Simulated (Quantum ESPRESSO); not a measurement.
Computed results, one entry a study.

### HfO2 (Fm-3m): modes at Γ and the response to a field

Symmetry: Fm-3m, No. 225, cubic system. The conventional cell has a = 5.080 Å, b = 5.080 Å, c = 5.080 Å, α = 90.00°, β = 90.00°, γ = 90.00°. Hf has 8 O at 2.20 Å nearest. Nearest to O lie 4 Hf at 2.20 Å. Farther neighbours and most contacts between anions are not listed.

```
Hf O
1.0
    -2.54007    0.00000    2.54007
     0.00000    2.54007    2.54007
    -2.54007    2.54007    0.00000
Hf O
1 2
Direct
  0.00000 0.00000 0.00000
  0.75000 0.75000 0.75000
  0.25000 0.25000 0.25000
```

| Item | Value |
| --- | --- |
| method | DFT PBE, scalar-relativistic, plane waves, PseudoDojo norm-conserving pseudopotentials |
| program | Quantum ESPRESSO 7.5 |
| settings of one run | cutoff 92 Ry, 8×8×8 k-mesh, fixed occupations, response threshold 1.00e-18, field response on, q point (0, 0, 0) |
| notes | These are harmonic frequencies at zero temperature: anharmonic shifts and linewidths and thermal expansion are left out. Spin-orbit coupling is left out, which can matter for the heavy elements here. |
| space group after relaxation | Fm-3m |
| volume per atom | 10.9 Å³ |
| gap on the k-mesh | 3.82 eV |
| highest optical zone-centre mode (no LO-TO term) | 567.0 cm⁻¹ |
| lowest optical zone-centre mode | 216.0 cm⁻¹ |
| highest mode moved by the LO-TO term | 608.8 cm⁻¹ |
| mean high-frequency dielectric constant | 5.16 |
| largest Born charge in size (third of the trace) | 5.50 e |
| mean static dielectric constant | 41.0 |
| imaginary optical modes at the zone centre (no q mesh in this session) | none |

At the PBE level the optical modes of HfO2 (Fm-3m) at the zone centre (no LO-TO term) run from 216 to 567 cm⁻¹. Along the directions run, the highest mode that the macroscopic field moves lies at 609 cm⁻¹.

Measured cost of this study's runs, whether or not they are used above (PBE, HfO2, 3 atoms), on shared hosts:

| program | run | k-mesh | cutoff | hardware | runs | wall time |
| --- | --- | --- | --- | --- | --- | --- |
| Quantum ESPRESSO's pw.x | SCF | 6×6×6 | 92 Ry | 4 MPI ranks of Arm Neoverse V1 | 1 | 6.4 s |
| Quantum ESPRESSO's pw.x | cell relaxation | 8×8×8 | 110 Ry | 4 MPI ranks of Arm Neoverse V1 | 1 | 77 s |
| Quantum ESPRESSO's pw.x | SCF | 8×8×8 | 92 Ry | 4 MPI ranks of Arm Neoverse V1 | 7 | 18 s to 2.4 min each |
| Quantum ESPRESSO's ph.x | phonons by linear response | 8×8×8 | 92 Ry | 4 MPI ranks of Arm Neoverse V1 | 5 | 4.9 to 5.2 min each |
| Quantum ESPRESSO's dynmat.x | zone-centre modes, IR and Raman | 8×8×8 | 92 Ry | 1 thread of Arm Neoverse V1 | 2 | 0.45 s each |

Each time is that of one step. Some steps read the files of earlier runs, which need not all be listed here.

[Host names and launcher messages were left out of these logs when they were recorded.]

[Logs are printed without paths, hosts, clocks, repeated set-up lines and the standing remarks that a program may print on its own settings, such as how far it seeks lower states.]

[Hosts, paths, dates, database ids (printed as entryN), source tags and the programs' standing remarks are cut or masked in the printed files.]
